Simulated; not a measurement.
**EuP (R-3m): phonon inputs changed**

Wanted: the effect of changed and faulty phonon settings on EuP (R-3m).

Main program and level: unnamed code; DFT PBEsol+U, scalar-relativistic, plane waves, PAW.

## Step 1: The starting structure

The structure is trigonal, space group R-3m (No. 166). Conventional cell: a = 4.144 Å, b = 4.144 Å, c = 10.281 Å, α = 90.00°, β = 90.00°, γ = 120.00°. Nearest to Eu lie 6 P at 2.94 Å. P has 6 Eu at 2.94 Å nearest. Farther neighbours are not listed.

Structure file:

```cif
data_structure
_symmetry_space_group_name_H-M 'P 1'
_symmetry_Int_Tables_number 1
_cell_length_a 4.1440
_cell_length_b 4.1440
_cell_length_c 7.2599
_cell_angle_alpha 90.000
_cell_angle_beta 73.417
_cell_angle_gamma 60.000
_cell_volume 101.94
loop_
_atom_site_label
_atom_site_type_symbol
_atom_site_fract_x
_atom_site_fract_y
_atom_site_fract_z
_atom_site_occupancy
Eu1 Eu 0.00000 0.50000 0.50000 1
Eu2 Eu 0.00000 0.00000 0.00000 1
P3 P 0.50000 0.25000 0.75000 1
P4 P 0.50000 0.75000 0.25000 1
```

## Step 2: Linear response at the zone centre

The cell comes from relaxations at this level that are not shown. The zone centre is the only wavevector solved here; it holds the modes that light can see, as far as symmetry allows. No field response is asked, since the mesh shows no gap.

input.yaml reads:

```yaml
crystal:
  lattice:
    - [2.9302559621, 0.0, -2.9302559621]
    - [2.9302559621, -2.9302559621, 0.0]
    - [-2.9805726459, -2.9805726459, -5.910828608]
  atoms:
    - { symbol: Eu, position: [0.0, 0.5, 0.5], spin: -7.41 }
    - { symbol: Eu, position: [0.0, 0.0, 0.0], spin: 7.41 }
    - { symbol: P, position: [0.5, 0.25, 0.75] }
    - { symbol: P, position: [0.5, 0.75, 0.25] }
kpoints:
  mp_grid: { grid: [12, 12, 12] }
hamiltonian:
  xc: pbesol
  hubbard: { sites: [{ species: Eu, l: f, u_eff: 6.0 }] }
scf:
  occupations: { method: gaussian, width: 0.15 }
  convergence: { dr2_threshold: 1.0e-10 }
output:
  eigenvalues: true
  populations: true
magnetization:
  spin_polarized: true
phonons:
  method: dfpt
```

Run with:

```bash
$ dft run input.yaml --threads 8 --pin off --max-ram 14336MiB --backend cpu --events-out ev --progress --plain --runs-dir out
```

Numbers of over 12 decimals in the logs are rounded to 6 here.

What it wrote:

```text
Eu: projections on atomic orbitals take those of the free atom [Kr 4d10] 4f7 5s2 5p6 5d0 6s2, of charge +0.00 (hamiltonian.pseudopotentials.projection_atoms); the dataset's partial waves leave at most 1.0e-3 of an orbital's norm unspanned inside its sphere
P: projections on atomic orbitals take those of the free atom [Ne] 3s2 3p3, of charge +0.00 (hamiltonian.pseudopotentials.projection_atoms); the dataset's partial waves leave at most 1.0e-7 of an orbital's norm unspanned inside its sphere
Engine: dft, aarch64-unknown-linux-gnu
Pseudopotentials: kind: paw
Pseudopotential: Eu, paw, valence charge 17, recommended cutoff 420 eV (normal), Eu.paw
Pseudopotential: P, paw, valence charge 5, recommended cutoff 420 eV (normal), P.paw
Functional definition: PBEsol
  exchange = pbesol_x
  correlation = pbesol_c
Crystal: 4 atoms, lattice volume = 101.938 Å³
Basis set: ecut = 420 eV, 1937 PW (Γ), exchange–correlation on 100×100×100 points (8 copies of the dense FFT grid, shifted against one another)
Bands: 38, of which v1, the nominal top of the filled ones, is band 22 counted from 1 (21 counted from 0)
Symmetry: 12 space group operations
Space group: R-3m (ITA 166), of the structure as read, at distance tolerance 4.7e-5 Å
Magnetic group: BNS 166.102 (UNI 1332), of the structure as read, at distance tolerance 4.7e-5 Å
k-points: 189 of 1728
Non-local potential: Eu, projectors of the file, l = 0: 3, l = 1: 2, l = 2: 2, l = 3: 3
Non-local potential: P, projectors of the file, l = 0: 2, l = 1: 2, l = 2: 2
PAW form: soft (Blöchl's): semilocal exchange-correlation on the pseudo side does not see the compensation charge
PAW frozen core: Eu, regenerated for the run's functional, and the local potential with it (the file was generated under x = pbe(κ = 0.804, μ = 0.219515), c = pbe(β = 0.066725))
PAW frozen core: P, regenerated for the run's functional, and the local potential with it (the file was generated under x = pbe(κ = 0.804, μ = 0.219515), c = pbe(β = 0.066725))
PAW one-centre angular grid: Eu, 590 points (default); XC on 64 Gauss nodes
PAW one-centre angular grid: P, 110 points (default); XC on 64 Gauss nodes
Initial density: superposition of atomic densities (chi_scale 0.1, normalization cell)
Starting magnetic order: antiferromagnet; a translation exchanges its spin sublattices: spin-degenerate at every k-point
Initial wavefunctions: pseudopotential atomic-orbital guess
Functional: x = pbesol(κ = 0.804, μ = 0.123457), c = pbesol(β = 0.046)
Initial density: handed on by an earlier stage of this run
SCF 1 converged in 12 iterations: F = -18811.795717 eV  dr2 = 2.51e-11
  greatest PAW one-centre occupation: 1.000 electrons in one spin orbital (limit 2), on the Eu atom at site 0 (counted from 0), in its partial waves of l = 0
Bands: 36, of which v1, the nominal top of the filled ones, is band 22 counted from 1 (21 counted from 0)
k-points: 476 of 1728 (irreducible under 2 space group operations, time reversal used)
Initial density: read from a saved state, or passed on in memory by an earlier SCF of this step, an earlier step, the calling program or the single point that the run made first
Stability of the state it starts from, as read at its close in the collinear treatment: not read negative (Ritz values of 1 − χ₀K, real part plus size of imaginary part, from 0.74 to 0.99, by its mixing steps under the symmetry group of the SCF that read it); nothing settles its magnetic order
Starting moments: Σ|m| = 14.82 μB on 2 of 4 sites; this step starts from the density that it was given
the translation (0, 0.5, 0.5) carries every atom to within crystal.symmetry.tolerance of an atom of its element with the starting moment reversed, but both spin channels are solved: the run starts from a saved state that isn't shown to keep it, or this solve from the single point that its walk made first
iter 1 solved again at ethr=6.25e-8 eV; its pass at ethr=3.10e-3 eV (dr2=2.75e-5 eV) is discarded
SCF iter   1: F=—  HF=-18811.795717 eV  |F-HF|=—  |Δ(HF+E_count)|=         —  Δρ=2.63e-7 (↑2.16e-7 ↓2.63e-7)  dr2=2.39e-10  dr2_m=1.94e-11  M=-0.000 μB ∫|m|=14.068 μB  β_m=0.30  ethr=6.25e-8  ⟨swp⟩=4.4  Hψ=292589  notcnv=0
eigensolver tolerance schedule: the retry pair's looser diagonalisation over-reported the residual by 114797.05 of it (diagonalisation noise at an unbounded share of the residual, at the tolerance the schedule requests for it); recorded, not acted on — ethr = c·dr2/N_el stays at c = 1.0e-1
preconditioner: auto → Kerker (q_TF=auto, 2.372 Å⁻¹)  [metal: Δε(μ)=0.006 eV  Ē_g=12.526 eV  σ=0.150 eV  W_gap=0.02  n_scr=28 (ndim 8)  ℏωp=23.3 eV  f_vac=0.000  D(μ)=3.92/eV (n_scr^D=28)]
spin=Collinear: Kerker preconditioning applied to the charge; magnetization (m = ρ↑ − ρ↓) channel mixes plain (no charge-response kernel on spin).
SCF iter   2: F=—  HF=-18811.795717 eV  |F-HF|=—  |Δ(HF+E_count)|=   5.87e-8  Δρ=7.23e-8 (↑6.83e-8 ↓7.23e-8)  dr2=1.34e-11  dr2_m=2.20e-12  M=0.000 μB ∫|m|=14.068 μB  β_m=0.28  ethr=1.00e-12  ⟨swp⟩=14.5  Hψ=309558  notcnv=0
SCF iter   3: F=-18811.795717 eV  HF=-18811.795717 eV  |F-HF|=0.00e0  |Δ(HF+E_count)|=    0.00e0  Δρ=4.78e-8 (↑4.78e-8 ↓4.19e-8)  dr2=7.16e-12  dr2_m=7.82e-13  M=-0.000 μB ∫|m|=14.068 μB  ethr=1.00e-12  ⟨swp⟩=4.9  Hψ=136198  notcnv=0
SCF 2 converged in 3 iterations: F = -18811.795717 eV  dr2 = 7.16e-12
DFPT response loops at Γ: preconditioner auto → Kerker (q_TF=auto, 2.372 Å⁻¹) (partly filled bands, converged f_vac=0.000); β = 1.00, the filter's whole step (`scf.mixing.beta` (0.30) is not read by the response loops under this deck's `scf.mixing.preconditioner`; to damp them name `kerker` or `kerker_dos`, under which they read `scf.mixing.beta`, and type it under 1.00, their step now; both keys bind the ground state too); Broyden in place of MSR1
SCF converged after 3 iterations
Magnetization: -0.0000 μB (22.0000 up, 22.0000 down)
Absolute magnetization: 14.0699 μB (∫|ρ↑−ρ↓|, with the PAW one-centre terms)
Spin contamination: 6.9761 ħ² per cell (⟨S²⟩ above its minimum at these occupations)
Per-site moments (μB) at R_I (Å): [(-6.736371, 1.213942), (6.736370, 1.213942), (-2.2908244251929825e-7, 1.213942), (-2.290824420226017e-7, 1.213942)]
Free energy (F): -18811.795717 eV
Harris-Foulkes:  -18811.795717 eV  (|F-HF|=0.00e0)
Internal energy: -18811.751656 eV  (E = F + TS)
E sigma→0 (E₀):  -18811.773686 eV
Entropy (-TS):   -0.044061 eV (-11.015 meV/atom)
Fermi energy:    8.781788 eV
--- Per-component energies (eV) ---
  E_band       = -30.023210
  E_kinetic    = 850.609689
  E_local      = -4224.619936  (includes V_loc(G=0)·N_el)
  E_nonlocal   = 1011.851908
  E_hartree    = 1679.443519
  E_xc         = -476.765015
  E_vxc        = -529.840862  (∫ρ·V_xc dr)
  E_hubbard    = 1.074529  (on-site DFT+U / exact-exchange correction)
  E_vhub       = -38.882235  (the Hubbard potential's part of the band-sum identity)
  E_paw        = -13679.128425  (= ΣΔE_a)
  E_vpaw       = -458.028907  (= ΣTr[D̂ρ^β])
  E_aug_tail   = 0.000006  (compensation charges beyond the density's cutoff)
  E_ewald      = -3975.483785
  E_core_change = 1.265854  (= ΣΔE_core)
  E_smearing   = -0.044061  (= −TS)
  E_closure    = -0.000000  (closes the sum)
  Σ components = -18811.795717   (vs F -18811.795717, Δ=0.00e0)
--- Band table (eV; the first three rows and the last of 952) ---
  k-point 0 ↑: bands = [... 18 lower, 7.8346, 7.8346, 9.9964, 10.0579, 10.0579, 11.7869, 11.9050, 11.9050, ... 10 higher]
  k-point 1 ↑: bands = [... 18 lower, 7.8677, 7.8677, 9.8663, 9.9861, 9.9861, 11.8381, 11.9438, 11.9438, ... 10 higher]
  k-point 2 ↑: bands = [... 18 lower, 7.9533, 7.9533, 9.5478, 9.8017, 9.8017, 11.9373, 12.0470, 12.0470, ... 10 higher]
  k-point 475 ↓: bands = [... 18 lower, 7.7412, 7.8016, 7.8162, 9.2653, 9.3381, 9.8058, 13.9106, 14.0656, ... 10 higher]
Occupation matrices written to <dir>
--- Phonons (Γ-DFPT): 3 representative perturbations + reference, on 476 of 1728 k-points (Σ response iterations 40) ---
  k mesh reduced under 2 symmetry operations, with k and −k counted as one. Each operation leaves every solved perturbation unchanged. A smaller set is not considered because the run has a Hubbard term
  ASR residual: 3.662e-5 → 0.000e0 eV/Å²; symmetrization residual: 1.635e-7 eV/Å²
  ASR residual per site (eV/Å²): 1.05e-5 3.66e-5 2.22e-5 2.22e-5
  Γ frequencies (cm⁻¹): 0.00 0.00 0.00 99.80 99.80 119.60 175.13 176.20 176.20 221.68 222.20 222.20
  non-analytic LO–TO correction: not included (Born effective charges unavailable; polar crystals: no LO–TO splitting at Γ)
--- Löwdin populations: 4 sites ---
  site symbol       q [e]    m [muB]
     0     Eu     16.9717    -6.9992
     1     Eu     16.9717     6.9992
     2      P      5.0013    -0.0000
     3      P      5.0013    -0.0000
  spilling = 0.001227 (of n_electrons = 44.000000)
```

It took 10 min on 8 threads of Arm Neoverse V2, shared host; peak memory 8.4 GiB.

In the SCF lines HF is the Harris–Foulkes energy and dr2 the Hartree energy of the density residual, in eV; the loop may stop once dr2 is under the threshold and the program's other checks hold. Hψ counts applications of the Hamiltonian.

This step gave:

| Item | Value |
| --- | --- |
| absolute magnetization | 14.07 μB |
| site moments | -6.736, 6.736, -2.29e-7, -2.29e-7 μB |
| volume per atom | 25.48 Å³ |
| gap on the k-mesh | 0 eV |
| sum-rule residual before enforcement | 3.66e-5 eV/Å² |
| highest optical mode at the zone centre (no LO-TO term) | 222.2 cm⁻¹ |
| lowest optical zone-centre mode | 99.8 cm⁻¹ |

Patterns of degenerate modes are one choice out of their space. Modes at Γ, with each element's share of the kinetic energy:

```csv
mode,frequency (cm⁻¹),Eu %,P %
1,0.0,83,17
2,0.0,83,17
3,0.0,83,17
4,99.8,100,0
5,99.8,100,0
6,119.6,100,0
7,175.1,0,100
8,176.2,0,100
9,176.2,0,100
10,221.7,17,83
11,222.2,17,83
12,222.2,17,83
```

Displacements in mode 5 (99.8 cm⁻¹), the largest set to 1:
```
Eu1 -1.00  0.50  0.50
Eu2  1.00 -0.50 -0.50
P3   0.00  0.00  0.00
P4   0.00  0.00  0.00
```

Displacements in mode 9 (176.2 cm⁻¹), the largest set to 1:
```
Eu1  0.00  0.00  0.00
Eu2  0.00  0.00  0.00
P3  -0.38  1.00 -0.62
P4   0.38 -1.00  0.62
```

Before it was imposed, the acoustic sum rule was missed by 3.7e-5 eV/Å². Small misses are needed for a sound result but don't prove that mesh and cutoff are converged. The lowest optical mode is real, 99.8 cm⁻¹.

## Step 3: Test: field response on

The change under test: field response on. The response to a static field needs a gap. Against the base run the input also has a cap on SCF iterations.

Edit input.yaml of step 2 so:

```diff
@@ -18,2 +18,3 @@
   convergence: { dr2_threshold: 1.0e-10 }
+  max_iter: 90
 output:
@@ -25 +26,3 @@
   method: dfpt
+  dielectric: true
+  rigid_motions: translations
```

What it wrote:

```text
Eu: projections on atomic orbitals take those of the free atom [Kr 4d10] 4f7 5s2 5p6 5d0 6s2, of charge +0.00 (hamiltonian.pseudopotentials.projection_atoms); the dataset's partial waves leave at most 1.0e-3 of an orbital's norm unspanned inside its sphere
P: projections on atomic orbitals take those of the free atom [Ne] 3s2 3p3, of charge +0.00 (hamiltonian.pseudopotentials.projection_atoms); the dataset's partial waves leave at most 1.0e-7 of an orbital's norm unspanned inside its sphere
Engine: dft, aarch64-unknown-linux-gnu
Pseudopotentials: kind: paw
Pseudopotential: Eu, paw, valence charge 17, recommended cutoff 420 eV (normal), Eu.paw
Pseudopotential: P, paw, valence charge 5, recommended cutoff 420 eV (normal), P.paw
Functional definition: PBEsol
  exchange = pbesol_x
  correlation = pbesol_c
Crystal: 4 atoms, lattice volume = 101.938 Å³
Basis set: ecut = 420 eV, 1937 PW (Γ), exchange–correlation on 100×100×100 points (8 copies of the dense FFT grid, shifted against one another)
Bands: 38, of which v1, the nominal top of the filled ones, is band 22 counted from 1 (21 counted from 0)
Symmetry: 12 space group operations
Space group: R-3m (ITA 166), of the structure as read, at distance tolerance 4.7e-5 Å
Magnetic group: BNS 166.102 (UNI 1332), of the structure as read, at distance tolerance 4.7e-5 Å
k-points: 189 of 1728
Non-local potential: Eu, projectors of the file, l = 0: 3, l = 1: 2, l = 2: 2, l = 3: 3
Non-local potential: P, projectors of the file, l = 0: 2, l = 1: 2, l = 2: 2
PAW form: soft (Blöchl's): semilocal exchange-correlation on the pseudo side does not see the compensation charge
PAW frozen core: Eu, regenerated for the run's functional, and the local potential with it (the file was generated under x = pbe(κ = 0.804, μ = 0.219515), c = pbe(β = 0.066725))
PAW frozen core: P, regenerated for the run's functional, and the local potential with it (the file was generated under x = pbe(κ = 0.804, μ = 0.219515), c = pbe(β = 0.066725))
PAW one-centre angular grid: Eu, 590 points (default); XC on 64 Gauss nodes
PAW one-centre angular grid: P, 110 points (default); XC on 64 Gauss nodes
Initial density: superposition of atomic densities (chi_scale 0.1, normalization cell)
Starting magnetic order: antiferromagnet; a translation exchanges its spin sublattices: spin-degenerate at every k-point
Initial wavefunctions: pseudopotential atomic-orbital guess
Functional: x = pbesol(κ = 0.804, μ = 0.123457), c = pbesol(β = 0.046)
Initial density: handed on by an earlier stage of this run
SCF 1 converged in 12 iterations: F = -18811.795717 eV  dr2 = 2.51e-11
[...]
Bands: 36, of which v1, the nominal top of the filled ones, is band 22 counted from 1 (21 counted from 0)
[...]
eigensolver tolerance schedule: the retry pair's looser diagonalisation over-reported the residual by 114797.05 of it (diagonalisation noise at an unbounded share of the residual, at the tolerance the schedule requests for it); recorded, not acted on — ethr = c·dr2/N_el stays at c = 1.0e-1
[...]
spin=Collinear: Kerker preconditioning applied to the charge; magnetization (m = ρ↑ − ρ↓) channel mixes plain (no charge-response kernel on spin).
[...]
SCF 2 converged in 3 iterations: F = -18811.795717 eV  dr2 = 7.16e-12
Step failed. What follows is not a result of the run: it is the report of the last solve that finished, which converged after 3 SCF iterations.
Magnetization: -0.0000 μB (22.0000 up, 22.0000 down)
Absolute magnetization: 14.0699 μB (∫|ρ↑−ρ↓|, with the PAW one-centre terms)
Spin contamination: 6.9761 ħ² per cell (⟨S²⟩ above its minimum at these occupations)
Per-site moments (μB) at R_I (Å): [(-6.736371, 1.213942), (6.736370, 1.213942), (-2.2908244251929825e-7, 1.213942), (-2.290824420226017e-7, 1.213942)]
Free energy (F): -18811.795717 eV
Harris-Foulkes:  -18811.795717 eV  (|F-HF|=0.00e0)
Internal energy: -18811.751656 eV  (E = F + TS)
E sigma→0 (E₀):  -18811.773686 eV
Entropy (-TS):   -0.044061 eV (-11.015 meV/atom)
Fermi energy:    8.781788 eV
--- Per-component energies (eV) ---
  E_band       = -30.023210
  E_kinetic    = 850.609689
  E_local      = -4224.619936  (includes V_loc(G=0)·N_el)
  E_nonlocal   = 1011.851908
  E_hartree    = 1679.443519
  E_xc         = -476.765015
  E_vxc        = -529.840862  (∫ρ·V_xc dr)
  E_hubbard    = 1.074529  (on-site DFT+U / exact-exchange correction)
  E_vhub       = -38.882235  (the Hubbard potential's part of the band-sum identity)
  E_paw        = -13679.128425  (= ΣΔE_a)
  E_vpaw       = -458.028907  (= ΣTr[D̂ρ^β])
  E_aug_tail   = 0.000006  (compensation charges beyond the density's cutoff)
  E_ewald      = -3975.483785
  E_core_change = 1.265854  (= ΣΔE_core)
  E_smearing   = -0.044061  (= −TS)
  E_closure    = -0.000000  (closes the sum)
  Σ components = -18811.795717   (vs F -18811.795717, Δ=0.00e0)
--- Band table (eV; the first three rows and the last of 952) ---
  k-point 0 ↑: bands = [... 18 lower, 7.8346, 7.8346, 9.9964, 10.0579, 10.0579, 11.7869, 11.9050, 11.9050, ... 10 higher]
  k-point 1 ↑: bands = [... 18 lower, 7.8677, 7.8677, 9.8663, 9.9861, 9.9861, 11.8381, 11.9438, 11.9438, ... 10 higher]
  k-point 2 ↑: bands = [... 18 lower, 7.9533, 7.9533, 9.5478, 9.8017, 9.8017, 11.9373, 12.0470, 12.0470, ... 10 higher]
  k-point 475 ↓: bands = [... 18 lower, 7.7412, 7.8016, 7.8162, 9.2653, 9.3381, 9.8058, 13.9106, 14.0656, ... 10 higher]
End of that report.
Error: Γ-DFPT ε∞ and Z* are undefined for a ground state with partly filled bands, as here, since free carriers in a crystal screen a static homogeneous field. In a gapped crystal the cause is smearing tails, as with the default Fermi–Dirac width of 0.1 eV at gaps under some 2 eV. If the crystal has a gap, set `scf.occupations.method: fixed`, or, in a phonon run without `phonons.dynamical_quadrupoles`, leave `phonons [...]
```

Run time: 3 min. Hardware: 8 threads; peak memory 3.1 GiB.

The run ended with an error after its SCF cycle had converged; no result of it is taken.

The fault put into the input: a field response asked of a metal.

[end of part 1 of 2]

[Logs are printed without paths, hosts, clocks, repeated set-up lines and the standing remarks that a program may print on its own settings, such as how far it seeks lower states.]

[Hosts, paths, dates, database ids (printed as entryN), source tags and the programs' standing remarks are cut or masked in the printed files.]
